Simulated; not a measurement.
## Charge state 0 of O_S in ZnS (F-43m)

Aim: the structure, spin and electronic states of O_S in ZnS (F-43m) with charge 0. The model is a cell of 54 host atoms with 1 S taken out and 1 O put in.

Main program and level: unnamed code; plane-wave PAW DFT, r2SCAN; relaxation and single points of a defect supercell.

## Step 1: Starting point

The cell holds 54 atoms: 27 Zn, 26 S and 1 O. Its edges and angles: a = 11.435 Å, b = 11.435 Å, c = 11.435 Å, α = 60.0°, β = 60.0°, γ = 60.0°. It derives from ZnS (space group F-43m). Nearest the centre at fractional (0.250, 0.583, 0.583): O10 at 0.00 Å, Zn35 at 2.33 Å, Zn17 at 2.33 Å, Zn29 at 2.33 Å, Zn33 at 2.33 Å, S16 at 3.81 Å, S12 at 3.81 Å, S52 at 3.81 Å.

Structure file:

```xyz
54
Lattice="0.0000 8.0855 8.0855 8.0855 0.0000 8.0855 8.0855 8.0855 0.0000" Properties=species:S:1:pos:R:3 pbc="T T T"
Zn    0.0000    0.0000    0.0000
S     4.0427    4.0427    4.0427
Zn    2.6952    2.6952    0.0000
S     6.7379    6.7379    4.0427
Zn    5.3903    5.3903    0.0000
S     9.4331    9.4331    4.0427
Zn    2.6952    0.0000    2.6952
S     6.7379    4.0427    6.7379
Zn    5.3903    2.6952    2.6952
O     9.4331    6.7379    6.7379
Zn    8.0855    5.3903    2.6952
S    12.1282    9.4331    6.7379
Zn    5.3903    0.0000    5.3903
S     9.4331    4.0427    9.4331
Zn    8.0855    2.6952    5.3903
S    12.1282    6.7379    9.4331
Zn   10.7806    5.3903    5.3903
S    14.8234    9.4331    9.4331
Zn    0.0000    2.6952    2.6952
S     4.0427    6.7379    6.7379
Zn    2.6952    5.3903    2.6952
S     6.7379    9.4331    6.7379
Zn    5.3903    8.0855    2.6952
S     9.4331   12.1282    6.7379
Zn    2.6952    2.6952    5.3903
S     6.7379    6.7379    9.4331
Zn    5.3903    5.3903    5.3903
S     9.4331    9.4331    9.4331
Zn    8.0855    8.0855    5.3903
S    12.1282   12.1282    9.4331
Zn    5.3903    2.6952    8.0855
S     9.4331    6.7379   12.1282
Zn    8.0855    5.3903    8.0855
S    12.1282    9.4331   12.1282
Zn   10.7806    8.0855    8.0855
S    14.8234   12.1282   12.1282
Zn    0.0000    5.3903    5.3903
S     4.0427    9.4331    9.4331
Zn    2.6952    8.0855    5.3903
S     6.7379   12.1282    9.4331
Zn    5.3903   10.7806    5.3903
S     9.4331   14.8234    9.4331
Zn    2.6952    5.3903    8.0855
S     6.7379    9.4331   12.1282
Zn    5.3903    8.0855    8.0855
S     9.4331   12.1282   12.1282
Zn    8.0855   10.7806    8.0855
S    12.1282   14.8234   12.1282
Zn    5.3903    5.3903   10.7806
S     9.4331    9.4331   14.8234
Zn    8.0855    8.0855   10.7806
S    12.1282   12.1282   14.8234
Zn   10.7806   10.7806   10.7806
S    14.8234   14.8234   14.8234
```

Screening for the image-charge correction: ε∞ = 6.09, ε0 = 9.21, computed on the host (DFPT, PBEsol, on the r2SCAN cell), and a cell off the functional's own equilibrium shifts the ionic part.

The cell's shortest repeat is 11.4 Å.

## Step 2: Relaxation, r2SCAN

Random displacements of about 0.05 Å break the site symmetry at the start, so that the relaxation can reach a distorted minimum if there is one. Forces are taken at one point at (¼, ¼, ¼).

The input, q0.relax/input.yaml:

```yaml
crystal:
  lattice:
    - [0.0, 2.69516123, 2.69516123]
    - [2.69516123, 0.0, 2.69516123]
    - [2.69516123, 2.69516123, 0.0]
  atoms:
    - { symbol: Zn, position: [0.0, 0.0, 0.0] }
    - { symbol: S, position: [0.75, 0.75, 0.75] }
  supercell: [3, 3, 3]
  defects: [{ substitution: { at: 9, symbol: O } }]
basis:
  ecutwfc: 500
  xc_grid: 2
hamiltonian:
  xc: r2scan
  pseudopotentials: { kind: paw, paw: { folder: soft_1 } }
kpoints:
  mp_grid: { grid: [1, 1, 1], shift: [0.25, 0.25, 0.25] }
scf:
  occupations: { method: fixed }
  max_iter: 100
output:
  forces: true
  charged_corrections: { epsilon: 6.09, static_epsilon: 9.21 }
relax:
  f_tol: 0.02
  max_steps: 80
  random_displacement: { amplitude: 0.05, seed: 8240 }
checkpoint:
  write: "../q0.relax.run"
  compress: false
  write_wavefunctions: true
  write_every: 100000
```

The run is started by

```bash
$ dft run input.yaml --threads 4 --pin off --max-ram 15073MiB --backend cpu --events-out ev --progress --plain --runs-dir out
```

Numbers of over 12 decimals in the logs are rounded to 6 here.

What it wrote:

```text
[... repeated set-up lines and file paths are left out, and long positions are rounded to six places ...]
Engine: dft, aarch64-unknown-linux-gnu
Pseudopotentials: kind: paw
Pseudopotential: Zn, paw, valence charge 12, recommended cutoff 500 eV (meta_gga), soft_1/Zn.paw
Pseudopotential: S, paw, valence charge 6, recommended cutoff 500 eV (meta_gga), soft_1/S.paw
Pseudopotential: O, paw, valence charge 6, recommended cutoff 500 eV (meta_gga), soft_1/O.paw
Functional definition: r2SCAN
  parameter k0 = 0.174
  parameter k1 = 0.065
  parameter a1 = 4.9479
  exchange = r2scan_x(k0 = k0, k1 = k1, a1 = a1)
  correlation = r2scan_c
Crystal: 54 atoms, lattice volume = 1057.178 Å³
Basis set: ecut = 500 eV, 26813 PW (Γ), exchange–correlation on 180×180×180 points (8 copies of the dense FFT grid, shifted against one another)
Bands: 297, of which v1, the nominal top of the filled ones, is band 243 counted from 1 (242 counted from 0)
Symmetry: 1 space group operations
k-points: 1
Non-local potential: Zn, projectors of the file, l = 0: 2, l = 1: 2, l = 2: 3, l = 3: 1
Non-local potential: S, projectors of the file, l = 0: 2, l = 1: 2, l = 2: 1
Non-local potential: O, projectors of the file, l = 0: 2, l = 1: 2, l = 2: 1
PAW form: soft (Blöchl's): semilocal exchange-correlation on the pseudo side does not see the compensation charge
PAW frozen core: Zn, regenerated for the run's functional (the file was generated under x = pbe(κ = 0.804, μ = 0.219515), c = pbe(β = 0.066725))
PAW frozen core: S, regenerated for the run's functional (the file was generated under x = pbe(κ = 0.804, μ = 0.219515), c = pbe(β = 0.066725))
PAW frozen core: O, regenerated for the run's functional (the file was generated under x = pbe(κ = 0.804, μ = 0.219515), c = pbe(β = 0.066725))
PAW one-centre angular grid: Zn, 590 points (default); XC on 160 Gauss nodes
PAW one-centre angular grid: S, 302 points (default); XC on 160 Gauss nodes
PAW one-centre angular grid: O, 302 points (default); XC on 160 Gauss nodes
Initial density: superposition of atomic densities (chi_scale 0.1, normalization cell, long waves kept (reshape's long-wave potential 0.28 eV rms))
Initial wavefunctions: pseudopotential atomic-orbital guess
Functional: x = r2scan, c = r2scan; τ floored in thin density (d = 2e-4 eV/Å³)
SCF iter   1: F=—  HF=-113963.331004 eV  |F-HF|=—  |Δ(HF+E_count)|=         —  Δρ=6.07e-2  dr2=2.73e1  dr2_τ=6.11e-1  ethr=3.10e-3  ⟨swp⟩=5.0  Hψ=1330  notcnv=0  defer=47
preconditioner: auto → Resta (q_TF=auto, 2.397 Å⁻¹)  ε∞=5.5  [insulator: Δε(μ)=1.325 eV  Ē_g=11.919 eV  n_scr=258 (ndim 8)  ℏωp=25.2 eV  f_vac=0.000  ε∞_Penn≈5.5]
SCF iter   2: F=—  HF=-113960.391283 eV  |F-HF|=—  |Δ(HF+E_count)|=    2.94e0  Δρ=2.44e-2  dr2=5.73e0  dr2_τ=5.03e-1  ethr=3.10e-3  ⟨swp⟩=3.0  Hψ=573  notcnv=0  defer=51
SCF iter   3: F=—  HF=-113959.967016 eV  |F-HF|=—  |Δ(HF+E_count)|=   4.24e-1  Δρ=1.49e-2  dr2=1.99e0  dr2_τ=1.04e-1  ethr=1.18e-3  ⟨swp⟩=2.0  Hψ=571  notcnv=0  defer=50
SCF iter   4: F=—  HF=-113959.961020 eV  |F-HF|=—  |Δ(HF+E_count)|=   6.00e-3  Δρ=3.02e-3  dr2=1.10e-1  dr2_τ=3.96e-3  ethr=4.09e-4  ⟨swp⟩=2.0  Hψ=569  notcnv=0  defer=52
SCF iter   5: F=—  HF=-113959.991343 eV  |F-HF|=—  |Δ(HF+E_count)|=   3.03e-2  Δρ=3.00e-3  dr2=5.68e-2  dr2_τ=1.66e-3  ethr=2.27e-5  ⟨swp⟩=3.0  Hψ=494  notcnv=0  defer=52
SCF iter   6: F=—  HF=-113959.981901 eV  |F-HF|=—  |Δ(HF+E_count)|=   9.44e-3  Δρ=8.57e-4  dr2=5.98e-3  dr2_τ=3.63e-4  ethr=1.17e-5  ⟨swp⟩=3.0  Hψ=494  notcnv=0  defer=52
SCF iter   7: F=—  HF=-113959.982821 eV  |F-HF|=—  |Δ(HF+E_count)|=   9.20e-4  Δρ=2.51e-4  dr2=6.10e-4  dr2_τ=5.79e-6  ethr=1.23e-6  ⟨swp⟩=2.0  Hψ=542  notcnv=0  defer=52
SCF iter   8: F=—  HF=-113959.983171 eV  |F-HF|=—  |Δ(HF+E_count)|=   3.50e-4  Δρ=2.12e-4  dr2=2.62e-4  dr2_τ=6.25e-6  ethr=1.25e-7  ⟨swp⟩=2.0  Hψ=490  notcnv=0  defer=52
SCF iter   9: F=—  HF=-113959.983047 eV  |F-HF|=—  |Δ(HF+E_count)|=   1.24e-4  Δρ=3.91e-5  dr2=1.13e-5  dr2_τ=3.42e-7  ethr=5.39e-8  ⟨swp⟩=2.0  Hψ=490  notcnv=0  defer=52
SCF iter  10: F=-113959.983063 eV  HF=-113959.983062 eV  |F-HF|=7.37e-7  |Δ(HF+E_count)|=   1.56e-5  Δρ=1.77e-5  dr2=2.37e-6  dr2_τ=8.93e-8  ethr=2.06e-9  ⟨swp⟩=4.0  Hψ=1029  notcnv=0
SCF 1 converged in 10 iterations: F = -113959.983063 eV  dr2 = 2.37e-6
  greatest PAW one-centre occupation: 0.985 electrons in one spin orbital (limit 2), on the Zn atom at site 34 (counted from 0), in its partial waves of l = 2
relax step   1: F+E_penalty+E_count = -113959.98306287 eV  Δ(F+E_penalty+E_count) = +0.000e0 eV  max|allowed force component| = 1.249e0 eV/Å  Δτ_max = 0.0000 Å  (10 SCF iters, dr2 threshold 1.00e-5 eV, accepted)
[... the SCF cycles and remarks between the steps are left out from here to the last step ...]
relax step   2: F+E_penalty+E_count = -113961.02957953 eV  Δ(F+E_penalty+E_count) = -1.047e0 eV  max|allowed force component| = 6.333e-1 eV/Å  Δτ_max = 0.1647 Å  (6 SCF iters, dr2 threshold 9.75e-5 eV, accepted)
relax step   3: F+E_penalty+E_count = -113961.27542585 eV  Δ(F+E_penalty+E_count) = -2.458e-1 eV  max|allowed force component| = 2.105e-1 eV/Å  Δτ_max = 0.1309 Å  (7 SCF iters, dr2 threshold 2.51e-5 eV, accepted)
relax step   4: F+E_penalty+E_count = -113961.30689613 eV  Δ(F+E_penalty+E_count) = -3.147e-2 eV  max|allowed force component| = 2.721e-2 eV/Å  Δτ_max = 0.0421 Å  (7 SCF iters, dr2 threshold 4.90e-6 eV, accepted)
relax step   5: F+E_penalty+E_count = -113961.30534732 eV  Δ(F+E_penalty+E_count) = +1.549e-3 eV  max|allowed force component| = 3.241e-2 eV/Å  Δτ_max = 0.0097 Å  (7 SCF iters, rejected (line search))
SCF iter   1: F=—  HF=-113961.304200 eV  |F-HF|=—  |Δ(HF+E_count)|=         —  Δρ=4.38e-4  dr2=1.20e-3  dr2_τ=4.59e-3  ethr=2.29e-6  ⟨swp⟩=5.0  Hψ=730  notcnv=0  defer=52
SCF iter   2: F=—  HF=-113961.306999 eV  |F-HF|=—  |Δ(HF+E_count)|=   2.80e-3  Δρ=2.10e-4  dr2=2.36e-4  dr2_τ=7.49e-6  ethr=2.48e-7  ⟨swp⟩=2.0  Hψ=569  notcnv=0  defer=52
SCF iter   3: F=—  HF=-113961.307030 eV  |F-HF|=—  |Δ(HF+E_count)|=   3.10e-5  Δρ=5.82e-5  dr2=2.34e-5  dr2_τ=8.78e-7  ethr=4.86e-8  ⟨swp⟩=2.0  Hψ=454  notcnv=0  defer=51
SCF iter   4: F=—  HF=-113961.307666 eV  |F-HF|=—  |Δ(HF+E_count)|=   6.35e-4  Δρ=2.54e-5  dr2=4.15e-6  dr2_τ=1.04e-7  ethr=4.82e-9  ⟨swp⟩=2.0  Hψ=490  notcnv=0  defer=50
SCF iter   5: F=—  HF=-113961.307665 eV  |F-HF|=—  |Δ(HF+E_count)|=   1.08e-6  Δρ=9.24e-6  dr2=7.31e-7  dr2_τ=1.28e-8  ethr=8.53e-10  ⟨swp⟩=2.0  Hψ=490  notcnv=0  defer=50
SCF iter   6: F=-113961.307665 eV  HF=-113961.307665 eV  |F-HF|=1.23e-8  |Δ(HF+E_count)|=   4.80e-7  Δρ=2.08e-6  dr2=3.90e-8  dr2_τ=3.27e-9  ethr=2.06e-11  ⟨swp⟩=3.0  Hψ=1204  notcnv=0
SCF 6 converged in 6 iterations: F = -113961.307665 eV  dr2 = 3.90e-8
relax step   6: F+E_penalty+E_count = -113961.30766508 eV  Δ(F+E_penalty+E_count) = -7.689e-4 eV  max|allowed force component| = 4.636e-3 eV/Å  Δτ_max = 0.0046 Å  (6 SCF iters, accepted)
NSCF: frozen V_eff on 1 k-points
the band table was solved once a step of the walk had ended and its energy, with any forces and stress, was formed, with the checks that follow a solve (1309 applications of the Hamiltonian). They found nothing against the state; [...]
iter 1 solved again at ethr=7.96e-12 eV; its pass at ethr=3.10e-3 eV (dr2=3.87e-8 eV) is discarded
SCF iter   1: F=—  HF=-113961.307665 eV  |F-HF|=—  |Δ(HF+E_count)|=         —  Δρ=2.08e-6  dr2=3.91e-8  dr2_τ=3.28e-9  ethr=7.96e-12  ⟨swp⟩=1.0  Hψ=826  notcnv=0
SCF iter   2: F=-113961.307665 eV  HF=-113961.307665 eV  |F-HF|=2.55e-9  |Δ(HF+E_count)|=  2.47e-10  Δρ=9.12e-7  dr2=8.41e-9  dr2_τ=6.98e-10  ethr=7.96e-12  ⟨swp⟩=4.0  Hψ=963  notcnv=0
SCF 7 converged in 2 iterations: F = -113961.307665 eV  dr2 = 8.41e-9
NSCF: frozen V_eff on 1 k-points
the band table was solved once a step of the walk had ended and its energy, with any forces and stress, was formed, with the checks that follow a solve (914 applications of the Hamiltonian). They found nothing against the state; [...]
SCF converged after 2 iterations
Free energy (F): -113961.307665 eV
Harris-Foulkes:  -113961.307665 eV  (|F-HF|=2.55e-9)
Internal energy: -113961.307665 eV  (E = F + TS)
E sigma→0 (E₀):  -113961.307665 eV
Fermi energy:    5.420744 eV
--- Per-component energies (eV) ---
  E_band       = -90.971701
  E_kinetic    = 6856.208293
  E_local      = -61800.662990  (includes V_loc(G=0)·N_el)
  E_nonlocal   = 23268.796400
  E_hartree    = 23646.879738
  E_xc         = -4137.605802
  E_vxc        = -3796.979148  (∫ρ·V_xc dr)
  E_paw        = -67954.151804  (= ΣΔE_a)
  E_vpaw       = -12097.690697  (= ΣTr[D̂ρ^β])
  E_aug_tail   = 0.002158  (compensation charges beyond the density's cutoff)
  E_vtau       = 185.594789  (kinetic-family band-sum trace: ∫τ·v_τ [+ j·A + Jᵃ·Aᵃ] dr)
  E_ewald      = -33832.957127
  E_core_change = -7.816531  (= ΣΔE_core)
  E_smearing   = -0.000000  (= −TS)
  E_closure    = 0.000000  (closes the sum)
  Σ components = -113961.307665   (vs F -113961.307665, Δ=0.00e0)
--- Forces (eV/Å), atoms counted from 1 ---
  atom   1  Zn     0.00088621     0.00063376    -0.00030949
  atom   2  S     -0.00133812     0.00154462     0.00087804
  [... 7 atoms left out ...]
  atom  10  O      0.00289713     0.00449532    -0.00113562
  [... 1 atom left out ...]
  atom  12  S     -0.00136949    -0.00200795    -0.00174753
  [... 3 atoms left out ...]
  atom  16  S     -0.00223996    -0.00034392    -0.00021500
  atom  17  Zn    -0.00070049    -0.00157194     0.00099744
  [... 10 atoms left out ...]
  atom  28  S     -0.00030668    -0.00140867    -0.00131151
  atom  29  Zn     0.00117870     0.00053388     0.00228568
  [... 3 atoms left out ...]
  atom  33  Zn     0.00041070    -0.00007454    -0.00144019
  [... 1 atom left out ...]
  atom  35  Zn    -0.00339952    -0.00229900    -0.00162847
  [... 12 atoms left out ...]
  atom  48  S     -0.00127206     0.00310533     0.00020327
  [... 3 atoms left out ...]
  atom  52  S     -0.00267425     0.00171430     0.00091114
  [... 2 atoms left out ...]
  max |Σ_I F_I| component: 1.09e-3 eV/Å
--- Band table (eV) ---
  k-point 0: bands = ["-13.1918", "-8.0770", "-7.7020", "-7.5116", [... 289 left out ...] "12.6216", "12.8288", "12.8543", "12.8547"]
--- Relaxed structure (6 steps of the walk, 5 accepted, 0 SCFs on fresh bases) ---
  F+E_penalty+E_count = -113961.30766508 eV   max|allowed force component| = 4.636e-3 eV/Å
  atoms:
    - { symbol: Zn, position: [-0.000833, -0.000386, 0.000764] }
    - { symbol: S, position: [0.250352, 0.249632, 0.250816] }
    [... 7 atoms left out ...]
    - { symbol: O, position: [0.250388, 0.583158, 0.584129] }
    [... 1 atom left out ...]
    - { symbol: S, position: [0.250744, 0.583390, 0.912103] }
    [... 3 atoms left out ...]
    - { symbol: S, position: [0.250661, 0.910936, 0.584634] }
    - { symbol: Zn, position: [0.028238, 0.656651, 0.657824] }
    [... 10 atoms left out ...]
    - { symbol: S, position: [0.578212, 0.583411, 0.584607] }
    - { symbol: Zn, position: [0.323901, 0.360983, 0.657794] }
    [... 3 atoms left out ...]
    - { symbol: Zn, position: [0.324009, 0.656709, 0.361968] }
    [... 1 atom left out ...]
    - { symbol: Zn, position: [0.323940, 0.656683, 0.657851] }
    [... 12 atoms left out ...]
    - { symbol: S, position: [0.921276, 0.583537, 0.911963] }
    [... 3 atoms left out ...]
    - { symbol: S, position: [0.921225, 0.910831, 0.584639] }
    [... 2 atoms left out ...]
```

Elapsed: 2.7 min, on 4 threads of Arm Neoverse V2, shared host; peak memory 2.9 GiB; 11 min of CPU time.

The steps of the relaxation:

```tsv
step	energy less that of the first step (eV)	largest force component (eV/Å)
1	0.0000	1.2493
2	-1.0465	0.6333
3	-1.2924	0.2105
4	-1.3238	0.0272
5	-1.3223	0.0324
6	-1.3246	0.0046
```

Relaxation step 5 was tried and not accepted.

The atoms that moved most (Å, from the sites as typed, ahead of the random displacement, the mean shift of all atoms taken out):

```tsv
atom	dx	dy	dz	length
Zn35	-0.153	-0.153	-0.153	0.265
Zn29	0.151	-0.154	0.151	0.263
Zn17	-0.153	0.151	0.151	0.263
Zn33	0.150	0.150	-0.153	0.261
S4	0.044	0.012	0.043	0.063
S46	0.012	0.043	0.043	0.062
S8	0.042	0.043	0.013	0.062
S22	0.042	-0.038	-0.007	0.057
```

The largest force component ends at 0.0046 eV/Å, within the tolerance of 0.02 eV/Å. The energy fell by 1.32 eV, counted from the randomly displaced start.

Neighbours of O10 at the end:

```tsv
atom	distance (Å)
Zn35	2.061
Zn17	2.074
Zn33	2.074
Zn29	2.074
S16	3.752
S28	3.753
S12	3.754
S14	3.755
S26	3.755
S52	3.755
S22	3.755
S48	3.756
S6	3.756
S4	3.756
S46	3.756
S8	3.756
```

(Part 1 of 2 ends here.)

[Logs are printed without paths, hosts, clocks, repeated set-up lines and the standing remarks that a program may print on its own settings, such as how far it seeks lower states.]

[Hosts, paths, dates, database ids (printed as entryN), source tags and the programs' standing remarks are cut or masked in the printed files.]

[A defect's name tells the site on which it was built; relaxed atoms can leave that site.]

[For some hosts the program warned that the k-mesh of the response run may be too coarse for force constants and the static dielectric constant; such warnings are not shown here.]
